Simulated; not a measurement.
# ZrO2 (Cubic zirconia, Fm-3m): modes against uniaxial strain along [001], part 2 of 2

Aim: how do the optical modes of ZrO2 (Cubic zirconia, Fm-3m) shift and split under this strain?

DFT LDA, scalar-relativistic, plane waves, PAW; PAW set soft_1.

So far, mean high-frequency dielectric constant: step 4 (modes at rest) 5.80; step 6 (strain 4 %) 5.86.

The database entry behind the starting cell differs from later determinations by our own check (about 0.5 % short), so it need not match the best structure at ambient conditions.

### Step 8. Modes of this member: uniaxial strain of -4 % along [001]

The zone-centre modes follow for uniaxial strain of -4 % along [001], with the response to a field.

The input, input.yaml:

```yaml
crystal:
  lattice:
    - [0.0, 2.531616523, 2.4127073965]
    - [2.531616523, 0.0, 2.4127073965]
    - [2.531616523, 2.531616523, 0.0]
  atoms:
    - { symbol: O, position: [0.25, 0.25, 0.25] }
    - { symbol: O, position: [0.75, 0.75, 0.75] }
    - { symbol: Zr, position: [0.0, 0.0, 0.0] }
kpoints:
  mp_grid: { grid: [8, 8, 8] }
hamiltonian:
  xc: lda
  pseudopotentials: { kind: paw, paw: { folder: soft_1 }, xc_functional: pbe }
scf:
  occupations: { method: fixed }
output:
  eigenvalues: true
phonons:
  method: dfpt
  dielectric: true
  rigid_motions: translations
```

On the command line:

```console
dft run input.yaml --threads 4 --pin off --max-ram 10240MiB --backend cpu --events-out ev --progress --plain --runs-dir out
```

The job ended after 95 s (4 threads of Intel Xeon at 2.50GHz (Skylake/Cascade Lake), shared host; peak memory 0.76 GiB; 3 min of CPU time).

This step gave:

```
sum-rule residual before enforcement                    : 4.04e-5 eV/Å²
miss of the charge sum rule                             : 4.24e-6 e
highest optical mode at the zone centre (no LO-TO term) : 657.6 cm⁻¹
lowest optical zone-centre mode                         : 284.4 cm⁻¹
mean high-frequency dielectric constant                 : 5.813
largest Born charge (third of the trace)                : 5.764 e
mean static dielectric constant                         : 32.94
top of the zone-centre spectrum with the field          : 687.7 cm⁻¹
```

Without the LO-TO term. Patterns of degenerate modes are one choice out of their space. The modes at Γ (shares of kinetic energy by element, %):

| mode | frequency (cm⁻¹) | symmetry | O % | Zr % |
| --- | --- | --- | --- | --- |
| 1 | 0.0 | acoustic | 26 | 74 |
| 2 | 0.0 | acoustic | 26 | 74 |
| 3 | 0.0 | acoustic | 26 | 74 |
| 4 | 284.4 | A2u | 74 | 26 |
| 5 | 288.0 | Eu | 74 | 26 |
| 6 | 288.0 | Eu | 74 | 26 |
| 7 | 572.8 | Eg | 100 | 0 |
| 8 | 572.8 | Eg | 100 | 0 |
| 9 | 657.6 | B1g | 100 | 0 |

Transverse modes. Lines of the infrared spectrum (strongest = 100):

| position (cm⁻¹) | label | relative intensity |
| --- | --- | --- |
| 284 | A2u | 45 |
| 288 | Eu | 100 |
| 573 | Eg | 0.0 |
| 658 | B1g | 0.0 |

Without the LO-TO term the lowest optical mode is real, 284 cm⁻¹, and the highest lies at 657.6 cm⁻¹.

### Step 9. The series together

The members are set side by side, also those not shown above.

Stress is positive in compression; energies are extrapolated to zero smearing, and E0 is that at rest; the axis is the direction of the strain; the edges not held and the atoms are relaxed in each cell. State of the crystal along the series:

| strain (%) | stress along the axis (GPa) | free strain along [100] (%) | free strain along [010] (%) | E - E0 (meV/atom) | gap on mesh (eV) | ε∞ along the axis | ε∞ across the axis, mean | ε0 along the axis | ε0 across the axis, mean | largest Born charge in size, a third of the trace (e) | top mode with the field, highest of q along x, y and z (cm⁻¹) |
| --- | --- | --- | --- | --- | --- | --- | --- | --- | --- | --- | --- |
| -4 | 22.82 | 0.7313 | 0.7313 | 29.79 | 2.754 | 5.61 | 5.914 | 31.38 | 33.73 | 5.764 | 687.7 |
| -3 | 16.84 | 0.5383 | 0.5383 | 16.56 | 2.919 | 5.649 | 5.88 | 32.32 | 34.35 | 5.756 | 682.2 |
| -2 | 11.05 | 0.3519 | 0.3519 | 7.265 | 3.072 | 5.693 | 5.849 | 33.57 | 35.11 | 5.75 | 676.4 |
| -1 | 5.442 | 0.1722 | 0.1722 | 1.808 | 3.216 | 5.745 | 5.823 | 35.15 | 36.03 | 5.746 | 670.3 |
| 0 | -0.003865 | 0 | 0 | 0 | 3.351 | 5.801 | 5.801 | 37.14 | 37.14 | 5.743 | 664 |
| 1 | -5.289 | -0.1663 | -0.1663 | 1.747 | 3.227 | 5.864 | 5.783 | 39.63 | 38.46 | 5.742 | 660.8 |
| 2 | -10.43 | -0.3249 | -0.3249 | 6.945 | 3.095 | 5.931 | 5.769 | 42.77 | 40.02 | 5.742 | 657.2 |
| 3 | -15.43 | -0.4762 | -0.4762 | 15.43 | 2.958 | 6.004 | 5.759 | 46.77 | 41.9 | 5.744 | 653.2 |
| 4 | -20.29 | -0.6199 | -0.6199 | 27.07 | 2.815 | 6.083 | 5.753 | 51.99 | 44.14 | 5.747 | 648.8 |

Without the LO-TO term; optical modes are counted from below at rest and tracked from member to member by their patterns, and modes that stay within 0.3 cm⁻¹ of each other stand once; labels, where given, are those at rest, then, where named, those of the strained cell; the edges not held and the atoms are relaxed in each cell. Optical modes along the series:

| strain (%) | optical mode 1 T1u to A2u single part (cm⁻¹) | optical mode 2 T1u to Eu pair part (cm⁻¹) | optical mode 3 T2g single part (cm⁻¹) | optical mode 4 T2g to Eg pair part (cm⁻¹) |
| --- | --- | --- | --- | --- |
| -4 | 284.4 | 288 | 657.6 | 572.8 |
| -3 | 280.5 | 282.2 | 637.8 | 575.7 |
| -2 | 275.6 | 276.1 | 618.3 | 577.9 |
| -1 | 269.5 | 269.5 | 599.2 | 579.4 |
| 0 | 262.4 | 262.4 | 580.3 | 580.3 |
| 1 | 254.2 | 255 | 561.5 | 580.7 |
| 2 | 244.8 | 247 | 542.8 | 580.7 |
| 3 | 234 | 238.7 | 524.1 | 580.2 |
| 4 | 221.9 | 229.8 | 505.3 | 579.4 |

Value and slope at zero strain of a cubic (a lower polynomial where under five rows exist) through the rows within 2 % of rest. Slopes at rest:

| mode | frequency (cm⁻¹) | shift per percent of strain (cm⁻¹) | shift per GPa of compressive stress (cm⁻¹) |
| --- | --- | --- | --- |
| optical mode 1 T1u to A2u single part | 262.4 | -7.68 | 1.43 |
| optical mode 2 T1u to Eu pair part | 262.4 | -7.25 | 1.35 |
| optical mode 3 T2g single part | 580.3 | -18.82 | 3.51 |
| optical mode 4 T2g to Eg pair part | 580.3 | 0.67 | -0.13 |

### Step 10. Results

| Property | Result |
| --- | --- |
| members | 9 |
| highest optical mode at the zone centre (no LO-TO term), at rest | 580.3 cm⁻¹ |
| Young’s modulus along [001] | 536 GPa |
| optical mode 1 T1u to A2u single part, shift per percent | -7.68 cm⁻¹ |
| optical mode 2 T1u to Eu pair part, shift per percent | -7.25 cm⁻¹ |
| optical mode 3 T2g single part, shift per percent | -18.82 cm⁻¹ |
| optical mode 4 T2g to Eg pair part, shift per percent | 0.67 cm⁻¹ |

The stress changes by 5.36 GPa for each percent, a Young’s modulus of 536 GPa along [001]. For each percent the free edge responds with -0.17 %. The strain lowers the symmetry: the level at 580.3 cm⁻¹ splits, into 657.6 and 572.8 cm⁻¹ at -4 %. Within 2 % of rest optical mode 4 T2g to Eg pair part bends away from a straight line, so a single slope holds only near rest. The fastest shift in the table of slopes is -18.8 cm⁻¹ for each percent (optical mode 3 T2g single part), or 3.5 cm⁻¹ for each GPa of compressive stress. For small strain, the measured shift of a line that Raman or infrared light can see, divided by its slope, estimates the stress, if the state of stress is of this kind. For infrared-active modes these slopes hold for the transverse lines; longitudinal ones carry the field and shift otherwise. These are harmonic frequencies at zero temperature: anharmonic shifts, linewidths and thermal expansion are left out. The PAW files were made for PBE; the program adapts parts of them to the functional of the run, but their partial waves stay those of PBE, an approximation that was not tested in this session. Only the zone centre was solved, so an instability at another wavevector cannot show here. The cubic phase of this oxide is a high-temperature one, known to be unstable at zero temperature to an oxygen mode at X.

[Logs are printed without paths, hosts, clocks, repeated set-up lines and the standing remarks that a program may print on its own settings, such as how far it seeks lower states.]

[Hosts, paths, dates, database ids (printed as entryN), source tags and the programs' standing remarks are cut or masked in the printed files.]
